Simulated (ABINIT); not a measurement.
**TePb (Fm-3m): G0W0 in ABINIT against the screening cutoff in the self-energy**

Aim: move the screening cutoff in the self-energy of a G0W0 run on TePb (Fm-3m) over a wide range.

Calculated with ABINIT 10.8.3; PBE and many-body steps on it, plane waves.

### 1. Set-up

It takes space group Fm-3m (No. 225, cubic). Conventional cell: a = 6.462 Å, b = 6.462 Å, c = 6.462 Å, α = 90.00°, β = 90.00°, γ = 90.00°. Nearest to Te lie 6 Pb at 3.23 Å. Nearest to Pb lie 6 Te at 3.23 Å. Farther neighbours and most contacts between anions are not listed.

Coordinates:

```cif
data_structure
_symmetry_space_group_name_H-M 'P 1'
_symmetry_Int_Tables_number 1
_cell_length_a 4.5693
_cell_length_b 4.5693
_cell_length_c 4.5693
_cell_angle_alpha 60.000
_cell_angle_beta 60.000
_cell_angle_gamma 60.000
_cell_volume 67.46
loop_
_atom_site_label
_atom_site_type_symbol
_atom_site_fract_x
_atom_site_fract_y
_atom_site_fract_z
_atom_site_occupancy
Te1 Te 0.50000 0.50000 0.50000 1
Pb2 Pb 0.00000 0.00000 0.00000 1
```

The cell and positions come from the Crystallography Open Database and are kept as given unless a step says otherwise. Spin-orbit coupling is left out unless a step names it.

### 2. Screening, 4×4×4 mesh, 448 bands, screening to 272.1 eV

This step: ABINIT 10.8.3; RPA screening on PBE, plane waves, norm-conserving pseudopotentials.

The RPA dielectric matrix is built and inverted for each q.

Contents of run.abi:

```
acell 3*1.0 Angstrom
rprim 
  -0.000000000000 3.231000000000 3.231000000000
  3.231000000000 0.000000000000 3.231000000000
  3.231000000000 3.231000000000 0.000000000000
ntypat 2
znucl 52 82
natom 2
typat 1 2
xred 
  0.500000000000 0.500000000000 0.500000000000
  0.000000000000 -0.000000000000 -0.000000000000
pp_dirpath "pseudos"
pseudos "Te.upf, Pb.upf"
ecut 34
ngkpt 4 4 4
nshiftk 1
shiftk 0 0 0
kptopt 1
chksymbreak 0
istwfk *1
occopt 1
irdwfk 1
optdriver 3
nband 448
ecuteps 10
inclvkb 2
awtr 1
symchi 1
indata_prefix "in"
outdata_prefix "out"
tmpdata_prefix "tmp"
```

Launch:

```
$ OMP_NUM_THREADS=1 mpirun -n 8 abinit run.abi > log
```

What it wrote:

```text
.Version 10.8.3 of ABINIT. v10.8.2 released Aug 2026.

 Symmetries : space group Fm -3 m (#225); Bravais cF (face-center cubic)
[... echo of the input left out ...]
== DATASET  1 ==================================================================
-   mpi_nproc: 8, omp_nthreads: 1 (-1 if OMP is not activated)

--- !DatasetInfo
iteration_state: {dtset: 1, }
dimensions: {natom: 2, nkpt: 8, mband: 448, nsppol: 1, nspinor: 1, nspden: 1, mpw: 4338, }
cutoff_energies: {ecut:  34.0, pawecutdg:  -1.0, }
electrons: {nelect:   3.00000000E+01, charge:   0.00000000E+00, occopt:   1.00000000E+00, tsmear:   1.00000000E-02, }

 SCREENING: Calculation of the susceptibility and dielectric matrices

 Based on a program developped by R.W. Godby, V. Olevano, G. Onida, and L. Reining.
 Incorporated in ABINIT by V. Olevano, G.-M. Rignanese, and M. Torrent.
.Using double precision arithmetic ; gwpc =  8

[... cell and pseudopotentials left out ...]
--------------------------------------------------------------------------------

 ==== K-mesh for the wavefunctions ====
 Number of points in the irreducible wedge :     8
[... list of points left out ...]
 Together with 48 symmetry operations and time-reversal symmetry
 yields    64 points in the full Brillouin Zone.

 ==== Q-mesh for the screening function ====
 Number of points in the irreducible wedge :     8
[... list of points left out ...]
 Together with 48 symmetry operations and time-reversal symmetry
 yields    64 points in the full Brillouin Zone.

 setmesh: FFT mesh size selected  =    36x   36x   36
          total number of points  =        46656

 vcoul_init : cutoff-mode = AUXILIARY_FUNCTION
 q-points for optical limit:   1
     1)      0.000010    0.000020    0.000030

- screening: taking advantage of time-reversal symmetry
- Maximum band index for partially occupied states nbvw = 15
- Remaining bands to be divided among processors   nbcw = 433
- Number of bands treated by each node ~54

 Number of electrons calculated from density =   30.0000; Expected =   30.0000
 average of density, n =  0.065900
 r_s =    1.5358
 omega_plasma =   24.7627 [eV]

 calculating chi0 at frequencies [eV] :
  1    0.000000E+00    0.000000E+00
  2    0.000000E+00    2.476267E+01

--------------------------------------------------------------------------------
  q-point number  1        q = ( 0.000000, 0.000000, 0.000000) [r.l.u.]
--------------------------------------------------------------------------------
[... chi0 elements left out ...]
 For q-point:  0.000010 0.000020 0.000030
  dielectric constant =  38.7417
  dielectric constant without local fields =  41.7549

  Average fulfillment of the sum rule on Im[epsilon] for q-point    1 :    156.79  [%]
[... wings left out ...]
  q-point number  2        q = ( 0.250000, 0.000000, 0.000000) [r.l.u.]
--------------------------------------------------------------------------------
[... chi0 elements left out ...]
  Average fulfillment of the sum rule on Im[epsilon] for q-point    2 :    184.08  [%]

 [... 6 further q-points ...]
```

Elapsed: 12 min, on 8 MPI ranks of Arm Neoverse N1, shared host; peak memory 4.6 GiB.

This step gave:

```
ε∞ with local fields, on this mesh, along the program's q direction : 38.74
the same without local fields                                       : 41.75
plasma frequency                                                    : 24.76 eV
plane waves in the screening matrix                                 : 701
```

Local fields lower ε∞ by 7 %.

### 3. 1 Ha

This step: G0W0 on PBE, plane waves, norm-conserving pseudopotentials.

Changes to run.abi since step 2:

```diff
@@ -23,8 +23,17 @@
 irdwfk 1
-optdriver 3
+optdriver 4
 nband 448
-ecuteps 10
-inclvkb 2
-awtr 1
-symchi 1
+gwcalctyp 0
+ecutsigx 34
+symsigma 1
+nkptgw 2
+kptgw 
+  0.5000000000 0.0000000000 0.0000000000
+  0.0000000000 0.0000000000 0.0000000000
+bdgw 
+  13 18
+  13 18
+ecuteps 1
+irdscr 1
+ppmodel 1
 indata_prefix "in"
```

What it wrote:

```text
.Version 10.8.3 of ABINIT. v10.8.2 released Aug 2026.

 Symmetries : space group Fm -3 m (#225); Bravais cF (face-center cubic)
[... echo of the input left out ...]
== DATASET  1 ==================================================================
-   mpi_nproc: 8, omp_nthreads: 1 (-1 if OMP is not activated)

--- !DatasetInfo
iteration_state: {dtset: 1, }
dimensions: {natom: 2, nkpt: 8, mband: 448, nsppol: 1, nspinor: 1, nspden: 1, mpw: 4338, }
cutoff_energies: {ecut:  34.0, pawecutdg:  -1.0, }
electrons: {nelect:   3.00000000E+01, charge:   0.00000000E+00, occopt:   1.00000000E+00, tsmear:   1.00000000E-02, }

 SIGMA: Calculation of the GW corrections

 Based on a program developped by R.W. Godby, V. Olevano, G. Onida, and L. Reining.
 Incorporated in ABINIT by V. Olevano, G.-M. Rignanese, and M. Torrent.
.Using double precision arithmetic ; gwpc =  8

[... cell and pseudopotentials left out ...]
--------------------------------------------------------------------------------

 ==== K-mesh for the wavefunctions ====
 Number of points in the irreducible wedge :     8
[... list of points left out ...]
 Together with 48 symmetry operations and time-reversal symmetry
 yields    64 points in the full Brillouin Zone.

 ==== Q-mesh for screening function ====
 Number of points in the irreducible wedge :     8
[... list of points left out ...]
 Together with 48 symmetry operations and time-reversal symmetry
 yields    64 points in the full Brillouin Zone.

 vcoul_init : cutoff-mode = AUXILIARY_FUNCTION
 q-points for optical limit:   1
     1)      0.000010    0.000020    0.000030
 setmesh: FFT mesh size selected  =    45x   45x   45
          total number of points  =        91125

 Number of electrons calculated from density =   30.0000; Expected =   30.0000
 average of density, n =  0.065900
 r_s =    1.5358
 omega_plasma =   24.7627 [eV]

 === KS Band Gaps ===
  >>>> For spin  1
   Minimum direct gap =   0.7358 [eV], located at k-point      :   0.5000  0.0000  0.0000
   Fundamental gap    =   0.7358 [eV], Top of valence bands at :   0.5000  0.0000  0.0000
                                       Bottom of conduction at :   0.5000  0.0000  0.0000
 SIGMA fundamental parameters:
 PLASMON POLE MODEL  1
 number of plane-waves for SigmaX                 4285
 number of plane-waves for SigmaC and W             15
 number of plane-waves for wavefunctions          4285
 number of bands                                   448
 number of independent spin polarizations            1
 number of spinorial components                      1
 number of k-points in IBZ                           8
 number of q-points in IBZ                           8
 number of symmetry operations                      48
 number of k-points in BZ                           64
 number of q-points in BZ                           64
 number of frequencies for dSigma/dE                 9
 frequency step for dSigma/dE [eV]                0.25
 number of omega for Sigma on real axis              0
 max omega for Sigma on real axis  [eV]           0.00
 zcut for avoiding poles [eV]                     0.10

 EPSILON^-1 parameters (SCR file):
 dimension of the eps^-1 matrix on file            701
 dimension of the eps^-1 matrix used                15
 number of plane-waves for wavefunctions          4285
 number of bands                                   448
 number of q-points in IBZ                           8
 number of frequencies                               2
 number of real frequencies                          1
 number of imag frequencies                          1

 matrix elements of self-energy operator (all in [eV])

 Perturbative Calculation

--- !SelfEnergy_ee
iteration_state: {dtset: 1, }
kpoint     : [   0.500,    0.000,    0.000, ]
spin       : 1
KS_gap     :    0.736
QP_gap     :    0.801
Delta_QP_KS:    0.065
data: !SigmaeeData |
     Band     E0 <VxcDFT>   SigX SigC(E0)      Z dSigC/dE  Sig(E)    E-E0       E
       13   3.289 -11.806 -14.356   2.048   0.802  -0.246 -12.209  -0.403   2.886
       14   3.289 -11.806 -14.356   2.048   0.802  -0.246 -12.209  -0.403   2.886
       15   4.179 -12.163 -13.776   1.252   0.810  -0.234 -12.455  -0.293   3.886
       16   4.915  -9.781  -7.151  -2.910   0.813  -0.230 -10.009  -0.227   4.687
       17   5.451 -10.045  -7.546  -2.667   0.812  -0.231 -10.182  -0.137   5.314
       18   5.451 -10.045  -7.546  -2.667   0.812  -0.231 -10.182  -0.137   5.314

--- !SelfEnergy_ee
iteration_state: {dtset: 1, }
kpoint     : [   0.000,    0.000,    0.000, ]
spin       : 1
KS_gap     :    5.441
QP_gap     :    5.783
Delta_QP_KS:    0.342
data: !SigmaeeData |
     Band     E0 <VxcDFT>   SigX SigC(E0)      Z dSigC/dE  Sig(E)    E-E0       E
[...]
16   8.279 -10.803  -7.343  -3.695   0.798  -0.253 -10.991  -0.188   8.091
       17   8.279 -10.803  -7.343  -3.695   0.798  -0.253 -10.991  -0.188   8.091
       18   8.279 -10.803  -7.343  -3.695   0.798  -0.253 -10.991  -0.188   8.091

== END DATASET(S) ==============================================================
================================================================================

 -outvars: echo values of variables after computation  --------
           etotal      0.0000000000E+00
            nband         448
             nkpt           8
          spgroup         225
 [... the other variables as echoed above ...]

 Calculation completed.
```

Elapsed: 8.8 s, on 8 MPI ranks; peak memory 1.7 GiB.

Numbers from this step:

| Quantity | Value |
| --- | --- |
| G0W0 gap on the points computed | 0.8010 eV |
| starting gap on the mesh | 0.7358 eV |
| k of the valence top | 0.5, 0, 0 |
| k of the conduction bottom | 0.5, 0, 0 |
| Z at the valence top | 0.81 |
| Z at the conduction bottom | 0.813 |
| least direct G0W0 gap on the computed points | 0.8010 eV |

### 4. 2 Ha

Changes to run.abi since step 3:

```diff
@@ -35,3 +35,3 @@
   13 18
-ecuteps 1
+ecuteps 2
 irdscr 1
```

What it wrote:

```text
.Version 10.8.3 of ABINIT. v10.8.2 released Aug 2026.

 Symmetries : space group Fm -3 m (#225); Bravais cF (face-center cubic)
[... echo of the input left out ...]
== DATASET  1 ==================================================================
-   mpi_nproc: 8, omp_nthreads: 1 (-1 if OMP is not activated)

--- !DatasetInfo
iteration_state: {dtset: 1, }
dimensions: {natom: 2, nkpt: 8, mband: 448, nsppol: 1, nspinor: 1, nspden: 1, mpw: 4338, }
cutoff_energies: {ecut:  34.0, pawecutdg:  -1.0, }
electrons: {nelect:   3.00000000E+01, charge:   0.00000000E+00, occopt:   1.00000000E+00, tsmear:   1.00000000E-02, }

 SIGMA: Calculation of the GW corrections

 Based on a program developped by R.W. Godby, V. Olevano, G. Onida, and L. Reining.
 Incorporated in ABINIT by V. Olevano, G.-M. Rignanese, and M. Torrent.
.Using double precision arithmetic ; gwpc =  8

[... cell and pseudopotentials left out ...]
--------------------------------------------------------------------------------

 ==== K-mesh for the wavefunctions ====
 Number of points in the irreducible wedge :     8
[... list of points left out ...]
 Together with 48 symmetry operations and time-reversal symmetry
 yields    64 points in the full Brillouin Zone.

 ==== Q-mesh for screening function ====
 Number of points in the irreducible wedge :     8
[... list of points left out ...]
 Together with 48 symmetry operations and time-reversal symmetry
 yields    64 points in the full Brillouin Zone.

 vcoul_init : cutoff-mode = AUXILIARY_FUNCTION
 q-points for optical limit:   1
     1)      0.000010    0.000020    0.000030
 setmesh: FFT mesh size selected  =    45x   45x   45
          total number of points  =        91125

 Number of electrons calculated from density =   30.0000; Expected =   30.0000
[...]
number of omega for Sigma on real axis              0
 max omega for Sigma on real axis  [eV]           0.00
 zcut for avoiding poles [eV]                     0.10

 EPSILON^-1 parameters (SCR file):
 dimension of the eps^-1 matrix on file            701
 dimension of the eps^-1 matrix used                59
 number of plane-waves for wavefunctions          4285
 number of bands                                   448
 number of q-points in IBZ                           8
 number of frequencies                               2
 number of real frequencies                          1
 number of imag frequencies                          1

 matrix elements of self-energy operator (all in [eV])

 Perturbative Calculation

--- !SelfEnergy_ee
iteration_state: {dtset: 1, }
kpoint     : [   0.500,    0.000,    0.000, ]
spin       : 1
KS_gap     :    0.736
QP_gap     :    0.957
Delta_QP_KS:    0.221
data: !SigmaeeData |
     Band     E0 <VxcDFT>   SigX SigC(E0)      Z dSigC/dE  Sig(E)    E-E0       E
       13   3.289 -11.806 -14.356   1.702   0.788  -0.269 -12.474  -0.668   2.621
       14   3.289 -11.806 -14.356   1.702   0.788  -0.269 -12.474  -0.668   2.621
       15   4.179 -12.163 -13.776   0.870   0.796  -0.256 -12.754  -0.592   3.587
[...]
--- !SelfEnergy_ee
iteration_state: {dtset: 1, }
kpoint     : [   0.000,    0.000,    0.000, ]
spin       : 1
KS_gap     :    5.441
QP_gap     :    5.822
Delta_QP_KS:    0.381
data: !SigmaeeData |
     Band     E0 <VxcDFT>   SigX SigC(E0)      Z dSigC/dE  Sig(E)    E-E0       E
[...]
17   8.279 -10.803  -7.343  -3.967   0.786  -0.273 -11.201  -0.398   7.881
       18   8.279 -10.803  -7.343  -3.967   0.786  -0.273 -11.201  -0.398   7.881

== END DATASET(S) ==============================================================
================================================================================

 -outvars: echo values of variables after computation  --------
           etotal      0.0000000000E+00
            nband         448
             nkpt           8
          spgroup         225
 [... the other variables as echoed above ...]

 Calculation completed.
```

Elapsed: 11 s, on 8 MPI ranks; peak memory 2.1 GiB.

Numbers from this step:

| Property | Result |
| --- | --- |
| G0W0 gap on the points computed | 0.9570 eV |
| starting gap on the mesh | 0.7358 eV |
| k of the valence top | 0.5, 0, 0 |
| k of the conduction bottom | 0.5, 0, 0 |
| Z at the valence top | 0.796 |
| Z at the conduction bottom | 0.803 |
| least direct G0W0 gap on the computed points | 0.9570 eV |

### 5. 3.5 Ha

The self-energy is evaluated for the states that the input lists, and the levels follow from it, in one-shot runs by the linearised quasiparticle equation.

Changes to run.abi since step 4:

```diff
@@ -35,3 +35,3 @@
   13 18
-ecuteps 2
+ecuteps 3.5
 irdscr 1
```

What it wrote:

```text
.Version 10.8.3 of ABINIT. v10.8.2 released Aug 2026.

 Symmetries : space group Fm -3 m (#225); Bravais cF (face-center cubic)
[... echo of the input left out ...]
== DATASET  1 ==================================================================
-   mpi_nproc: 8, omp_nthreads: 1 (-1 if OMP is not activated)

--- !DatasetInfo
iteration_state: {dtset: 1, }
dimensions: {natom: 2, nkpt: 8, mband: 448, nsppol: 1, nspinor: 1, nspden: 1, mpw: 4338, }
cutoff_energies: {ecut:  34.0, pawecutdg:  -1.0, }
[...]
Band     E0 <VxcDFT>   SigX SigC(E0)      Z dSigC/dE  Sig(E)    E-E0       E
[...]
17   8.279 -10.803  -7.343  -4.136   0.783  -0.277 -11.332  -0.529   7.750
       18   8.279 -10.803  -7.343  -4.136   0.783  -0.277 -11.332  -0.529   7.750

== END DATASET(S) ==============================================================
================================================================================

 -outvars: echo values of variables after computation  --------
           etotal      0.0000000000E+00
            nband         448
             nkpt           8
          spgroup         225
 [... the other variables as echoed above ...]

 Calculation completed.
```

Run time: 20 s. Hardware: 8 MPI ranks; peak memory 2.6 GiB; 2.7 min of CPU time.

This step gave:

| Quantity | Value |
| --- | --- |
| G0W0 gap on the points computed | 1.050 eV |
| starting gap on the mesh | 0.7358 eV |
| k of the valence top | 0.5, 0, 0 |
| k of the conduction bottom | 0.5, 0, 0 |
| least direct G0W0 gap on the computed points | 1.050 eV |

The gap on the mesh goes from 0.74 eV to 1.05 eV, a correction of +0.31 eV.

### 6. 5 Ha

Changes to run.abi since step 5:

```diff
@@ -35,3 +35,3 @@
   13 18
-ecuteps 3.5
+ecuteps 5
 irdscr 1
```

What it wrote:

```text
.Version 10.8.3 of ABINIT. v10.8.2 released Aug 2026.

 Symmetries : space group Fm -3 m (#225); Bravais cF (face-center cubic)
[... echo of the input left out ...]
== DATASET  1 ==================================================================
-   mpi_nproc: 8, omp_nthreads: 1 (-1 if OMP is not activated)

--- !DatasetInfo
iteration_state: {dtset: 1, }
dimensions: {natom: 2, nkpt: 8, mband: 448, nsppol: 1, nspinor: 1, nspden: 1, mpw: 4338, }
cutoff_energies: {ecut:  34.0, pawecutdg:  -1.0, }
[...]
Band     E0 <VxcDFT>   SigX SigC(E0)      Z dSigC/dE  Sig(E)    E-E0       E
[...]
17   8.279 -10.803  -7.343  -4.226   0.782  -0.278 -11.402  -0.599   7.680
       18   8.279 -10.803  -7.343  -4.226   0.782  -0.278 -11.402  -0.599   7.680

== END DATASET(S) ==============================================================
================================================================================

 -outvars: echo values of variables after computation  --------
           etotal      0.0000000000E+00
            nband         448
             nkpt           8
          spgroup         225
 [... the other variables as echoed above ...]

 Calculation completed.
```

It took 46 s on 8 MPI ranks; peak memory 3.1 GiB.

Numbers from this step:

```yaml
g0w0_gap_on_the_points_computed: 1.091 eV
starting_gap_on_the_mesh: 0.7358 eV
k_of_the_valence_top: 0.5, 0, 0
k_of_the_conduction_bottom: 0.5, 0, 0
least_direct_g0w0_gap_on_the_computed_points: 1.091 eV
```

Against the run before, the gap moves by +0.041 eV.

(Continued in part 2 of 2.)

[Paths, hosts, dates, memory and timing lines, banners, echoed tables and standing remarks are left out of the program output.]

[Logs are printed without paths, hosts, clocks, repeated set-up lines and the standing remarks that a program may print on its own settings, such as how far it seeks lower states.]

[Runs of the session that timed out or met a known fault of the program may be left out.]

[Hosts, paths, dates, database ids (printed as entryN), source tags and the programs' standing remarks are cut or masked in the printed files.]

[G0W0 gaps are taken among the corrected bands and points alone; a level outside them can change the order at an edge.]

[Where the unnamed code stands beside ABINIT at settings called matched, ABINIT's density can come from a denser mesh and the files from another edition; pairs whose starting gaps differed by over 0.03 eV were left out, so agreement reads better than it is.]
